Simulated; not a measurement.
# H_N (+2) in a 54-atom cell of GaN (F-43m), part 2 of 2

Aim: the structure, spin and electronic states of H_N in GaN (F-43m) with charge +2. The model is a cell of 54 host atoms with 1 N taken out and 1 H put in.

Plane-wave PAW DFT, r2SCAN; relaxation and single points of a defect supercell at fixed charge in a uniform background.

So far: Set-up; Relaxing the atoms, r2SCAN.

## (3) Levels and charges at this geometry

Level of this step: plane-wave PAW DFT, r2SCAN; single point of a charged defect supercell on the structure relaxed with r2SCAN; PAW set soft_1.

This run also reports how far each state near the gap is spread.

The input, qp2.point/input.yaml:

```yaml
crystal:
  checkpoint: "../qp2.relax.run"
  host: checkpoint
total_charge: 2
basis:
  ecutwfc: 500
  xc_grid: 2
hamiltonian:
  xc: r2scan
  pseudopotentials: { kind: paw, paw: { folder: soft_1 } }
kpoints:
  mp_grid: { grid: [2, 2, 2], shift: [0.5, 0.5, 0.5] }
scf:
  occupations: { method: fixed }
  max_iter: 80
output:
  forces: true
  eigenvalues: true
  charged_corrections:
    epsilon: 6.0
    static_epsilon: 10.56
    defect_position: [0.416667, 0.416667, 0.416667]
  eigenstates: { localisation: true }
  populations: true
  band_densities: [{ bands: [v1, v1] }, { bands: [c1, c1] }]
  write_density: true
  write_potential: true
  volumetric_format: npy
  elf: true
checkpoint:
  read: "../qp2.relax.run"
  write: "../qp2.point.run"
  compress: false
  write_wavefunctions: false
  write_every: 100000
```

Run with:

```sh
> dft run input.yaml --threads 4 --pin off --max-ram 15073MiB --backend cpu --events-out ev --progress --plain --runs-dir out
```

Numbers of over 12 decimals in the logs are rounded to 6 here.

What it wrote:

```text
[...]
crystal.checkpoint: the structure is that of <dir>, a `relax` run, at its step 6: its result, under r2scan at a charge of 2 e; 54 atoms read, 0 with a starting moment; crystal.structure_sha256 for this input is
[...]
Crystal: 54 atoms, lattice volume = 614.353 Å³
Basis set: ecut = 500 eV, 15593 PW (Γ), exchange–correlation on 144×144×144 points (8 copies of the dense FFT grid, shifted against one another)
Bands: 294, of which v1, the nominal top of the filled ones, is band 240 counted from 1 (239 counted from 0)
Symmetry: 1 space group operations
[...]
k-points: 4 of 8 (time reversal used)
[...]
SCF iter   1: F=—  HF=-112411.749254 eV  |F-HF|=—  |Δ(HF+E_count)|=         —  Δρ=1.84e-6  dr2=2.31e-8  dr2_τ=3.22e-10  ethr=1.52e-11  ⟨swp⟩=3.0  Hψ=2902  notcnv=0
[...]
SCF iter   2: F=-112411.749254 eV  HF=-112411.749254 eV  |F-HF|=6.37e-9  |Δ(HF+E_count)|=   9.49e-9  Δρ=1.25e-6  dr2=1.13e-8  dr2_τ=1.35e-10  ethr=4.82e-12  ⟨swp⟩=6.0  Hψ=5188  notcnv=0
SCF 1 converged in 2 iterations: F = -112411.749254 eV  dr2 = 1.13e-8
[...]
SCF converged after 2 iterations
Free energy (F): -112411.749254 eV
[...]
Internal energy: -112411.749254 eV  (E = F + TS)
E sigma→0 (E₀):  -112411.749254 eV
Fermi energy:    9.211380 eV
[...]
--- Forces (eV/Å), atoms counted from 1 ---
  atom   1  Ga    -0.00428447    -0.00483801    -0.00042465
  atom   2  N     -0.00100596     0.00373600    -0.00012005
  [... 13 atoms left out ...]
  atom  16  N      0.00501222    -0.00377613    -0.00175986
  [... 5 atoms left out ...]
  atom  22  N     -0.00578724    -0.00282541    -0.00389675
  [... 1 atom left out ...]
  atom  24  N     -0.00322018     0.00425450    -0.00175421
  [... 2 atoms left out ...]
  atom  27  Ga    -0.00732075    -0.00231257    -0.00630489
  atom  28  H     -0.00815617    -0.00101861    -0.00632321
  atom  29  Ga     0.00917543     0.00766567    -0.01158746
  [... 3 atoms left out ...]
  atom  33  Ga     0.01212436    -0.00865675     0.01272028
  atom  34  N      0.00419221     0.00003712     0.00292662
  [... 5 atoms left out ...]
  atom  40  N     -0.00027866     0.00150108    -0.00011379
  [... 4 atoms left out ...]
  atom  45  Ga    -0.00848541     0.01009547     0.00905916
  [... 9 atoms left out ...]
  max |Σ_I F_I| component: 9.51e-4 eV/Å
--- Charged-cell corrections in eV (Makov–Payne, q = +2.000 e, ε = 6.000 of the electrons, 10.560 with the ions) ---
[...]
E_corr1          = +1.630788  (monopole, q²α_M/2εL)
  F Makov-Payne    = n/a  (the rows are of the electrons' constant alone; dft place-levels tells what screens the charge)
[...]
--- Band table (eV) ---
[...]
[... further k-points left out ...]
--- Löwdin populations: 54 sites ---
  site symbol       q [e]
     0     Ga     12.1367
     1      N      5.7858
  [... 13 atoms left out ...]
    15      N      5.7790
  [... 5 atoms left out ...]
    21      N      5.7785
  [... 1 atom left out ...]
    23      N      5.7787
  [... 2 atoms left out ...]
    26     Ga     12.1604
    27      H      1.1430
    28     Ga     12.1619
  [... 3 atoms left out ...]
    32     Ga     12.1649
    33      N      5.7788
  [... 5 atoms left out ...]
    39      N      5.7787
  [... 4 atoms left out ...]
    44     Ga     12.1609
  [... 9 atoms left out ...]
  spilling = 0.001592 (of n_electrons = 480.000000)
--- Band densities, each state counted as filled ---
  window                                       electrons  max residual (eV)  cut levels
  bands: [v1, v1]                               2.000000             1.4e-9           1
  bands: [c1, c1]                               2.000000             4.0e-5           0
```

Wall time 53 s (4 threads of Arm Neoverse V1, shared host); peak memory 4.2 GiB.

States next to the filling edge at the first k-point, on the run's own zero (eigenstates.tsv). The participation number counts the atoms that a state is spread over, of 54; bands count from 0.

```tsv
spin	band	energy (eV)	occupation	participation	largest share on	share
both	234	8.546	2.00	31.8	N42	0.05
both	235	8.589	2.00	28.8	N54	0.07
both	236	8.745	2.00	33.1	N42	0.05
both	237	8.745	2.00	33.1	N18	0.05
both	238	9.211	2.00	28.0	N38	0.05
both	239	9.211	2.00	28.0	N14	0.06
both	240	12.065	0.00	37.4	Ga27	0.08
both	241	12.766	0.00	18.7	Ga27	0.15
both	242	12.976	0.00	10.1	Ga33	0.19
both	243	12.988	0.00	9.9	H28	0.19
both	244	14.007	0.00	45.1	Ga45	0.05
```

Under r2SCAN at the first k-point of a 2×2×2 shifted mesh, the highest filled state is spread over 28 of 54 atoms, and the lowest empty one, 2.85 eV above it, is spread over 37 of 54 atoms.

Valence electrons by atom (Löwdin), nearest atoms first, with the excess over far atoms of the same element, which can also hold differences between inequivalent host sites (the log counts sites from 0):

```tsv
atom	distance from the centre (Å)	electrons	excess
H28	0.02	1.143	-
Ga33	2.14	12.165	0.029
Ga29	2.14	12.162	0.026
Ga45	2.15	12.161	0.025
Ga27	2.15	12.160	0.024
N24	3.17	5.779	-0.009
N40	3.17	5.779	-0.009
N22	3.17	5.779	-0.009
```

Smooth density of the highest filled band in the ac plane at fractional y = 0.417, through the centre, with atoms of N and H within 0.45 Å of it.

Ten steps, logarithmic in the rise over the least value, from '0' (0.00 × 1e-2 Å⁻³) to '9' (3.64 × 1e-2 Å⁻³), each cell a mean:
```
113454323101244334311232113
100122111100011123321011001
221000012221000124442100002
443100024542100135765210013
676310025785321025898521013
577531013688753113699753101
146763211356985310358985310
014664321114675432126876432
201333322111344334202455334
210012222111112123310122223
432100111110000123442000013
665200001100000024665200024
798410000000000014798410013
478531000000000012478531001
148863110000001111248863100
036764210000001111136764211
102444211000001122113443113
210122111110001122210121112
432000023321000123321000023
664200024552100024553100135
897420024785321013675310025
699752113688753102577531013
358985201356985310246863101
136875321013675322014654211
```
Columns run along a (9.5 Å), rows up along c (9.5 Å). Atoms in or near the plane, at fractional coordinates: N at (0.08, 0.08), N at (0.08, 0.42), N at (0.08, 0.75), N at (0.42, 0.08), H at (0.42, 0.42), N at (0.42, 0.75), N at (0.75, 0.08), N at (0.75, 0.42), N at (0.75, 0.75).

Smooth density of the lowest empty band in the ac plane at fractional y = 0.417, through the centre, with atoms of N and H within 0.45 Å of it.

Ten even steps from '_' (0.000 Å⁻³) to '@' (0.062 Å⁻³), each cell a mean:
```
__________________..__________________________....::..
..________________....________________________....::::
..______________________________________________......
____________________________________________________..
____::..__________..::::..____________....____________
____++%%::________::**++::____________..::::__________
__..++@@--__________==@@--____________..::..__________
____..::..__..::::..__..::____________________________
____________::++**++::________________________________
__________..--**@@%%**::______________________________
__________..::==##%%##==::____________________________
____________..::==++++--::..__________________________
____..______..::::----::::......____........__________
__..==++____..::::::::--::::----..__::##++--..________
__..==**::__..::--::..::--==****==..__==%%--..__....__
______::..____::====--::::==##@@%%++..__::::______....
______________..--==--::::--++%%%%**--________________
________________..::::::..::--==++++::..______________
______________________........::::..__________________
______________________________________________________
____..____________::++==..__________::####::__________
__..::..__________..++**--__________..**@@==__________
____....____________..::..____________....____________
________________________________________________....__
```
Columns run along a (9.5 Å), rows up along c (9.5 Å). Atoms in or near the plane, at fractional coordinates: N at (0.08, 0.08), N at (0.08, 0.42), N at (0.08, 0.75), N at (0.42, 0.08), H at (0.42, 0.42), N at (0.42, 0.75), N at (0.75, 0.08), N at (0.75, 0.42), N at (0.75, 0.75).

Valence density in the ac plane at fractional y = 0.417, through the centre, with atoms of N and H within 0.45 Å of it. It is the smooth field of the valence electrons, not physical close to the nuclei.

Ten even steps from '_' (0.0 e/Å³) to '@' (3.3 e/Å³), each cell a mean:
```
::............::--::..__....__..::--::........__..::--
::..____________......____________..::..____________..
....______________....____________......______________
::::..__________..::::..__________..::::..__________..
==##**--________..==##**--________..==##**--________..
==@@@@%%::..____..--%%@@%%--______..--@@@@%%::______..
::**@@@@++........::++@@@@++....__..::++@@@@++....__..
..::--==--....::::..::--==--....::::..::--==--....::::
::........____..::..__............--::............::--
....______________________________......____________..
....________________________________....______________
::::..____________________________..::::..__________..
==####--____________....__________..==##**--________..
--%%@@%%::__________::==..________..==@@@@%%::______..
::++@@@@++..________..::::__________::++@@@@==....__..
....--==--::......______________......::--==--....::::
::............::::..____________..::::........__..::--
::..__________......______________..::..____________..
....____________......______________....____________..
::::..__________..::::..__________..::::..__________..
==##**--________..==##**--________..==##**--________..
--@@@@%%::______..--%%@@%%--______..==@@@@%%::______..
::++@@@@++....__..::++@@@@++....__..::**@@@@==....__..
..::--==--....::::....--==--......::..::--==--....::::
```
Columns run along a (9.5 Å), rows up along c (9.5 Å). Atoms in or near the plane, at fractional coordinates: N at (0.08, 0.08), N at (0.08, 0.42), N at (0.08, 0.75), N at (0.42, 0.08), H at (0.42, 0.42), N at (0.42, 0.75), N at (0.75, 0.08), N at (0.75, 0.42), N at (0.75, 0.75).

From the caveats of place-levels on the r2SCAN run of this state at a 2×2×2 shifted mesh, each cut to its opening words:

- charge +2: it parts from the run at its places by a charge that spreads by about 1.7 Å along one vector (1.3 Å or more is wide), by its potential at epsilon 6, taken for [...]
- charge +2: its alignment with the host at atomic sites is doubtful: the mean over the far sites moves by -0.2645 eV from their farther parts to their nearer, more than [...]

## (4) Summary of results

```json
{
  "charge": "+2",
  "total moment": "none, the run has no spin polarisation",
  "energy gained in the first finished relaxation of this state as set up": "2.71 eV, from the randomly displaced start",
  "largest displacement from the ideal sites": "0.20 Å",
  "neighbours of H28": "Ga 2.12, Ga 2.14, Ga 2.15, Ga 2.16, N 3.16, N 3.16, N 3.16, N 3.17, N 3.17, N 3.17, N 3.18, N 3.18, N 3.18, N 3.18 Å",
  "move of H28 off its site": "0.02 Å",
  "highest filled state at the first k-point": "spread over 28 of 54 atoms",
  "lowest empty state at the first k-point": "2.85 eV above it, spread over 37 of 54 atoms"
}
```

In words: At charge +2 the cell relaxes by 2.71 eV from its start (a figure that depends in part on that start) in its first finished relaxation; after the last one (r2SCAN) atoms stand up to 0.20 Å from the ideal sites; at the first k-point the highest filled state is spread over 28 of 54 atoms and the lowest empty one lies 2.85 eV above it. place-levels (r2SCAN) holds charge +2 at 0 μB, and puts (+3/+2) at -0.01 eV (with band filling) and (+2/+1) at 1.78 eV (no change of the lowest state) above the valence top, with a gap of 2.17 eV. The energy fell by 2.708 eV from the randomly displaced start; against the sites as typed, Ga27 ends farthest off, by 0.20 Å. Against a neutral run at the same places, place-levels reads the difference in charge as wide (1.69 Å where it is widest against the cell, wide from 1.35 Å); the carrier so read can be that of either run. What this leaves open: r2SCAN makes the gap too small and tends to spread out bound carriers.

[Logs are printed without paths, hosts, clocks, repeated set-up lines and the standing remarks that a program may print on its own settings, such as how far it seeks lower states.]

[Hosts, paths, dates, database ids (printed as entryN), source tags and the programs' standing remarks are cut or masked in the printed files.]

[A defect's name tells the site on which it was built; relaxed atoms can leave that site.]

[For some hosts the program warned that the k-mesh of the response run may be too coarse for force constants and the static dielectric constant; such warnings are not shown here.]
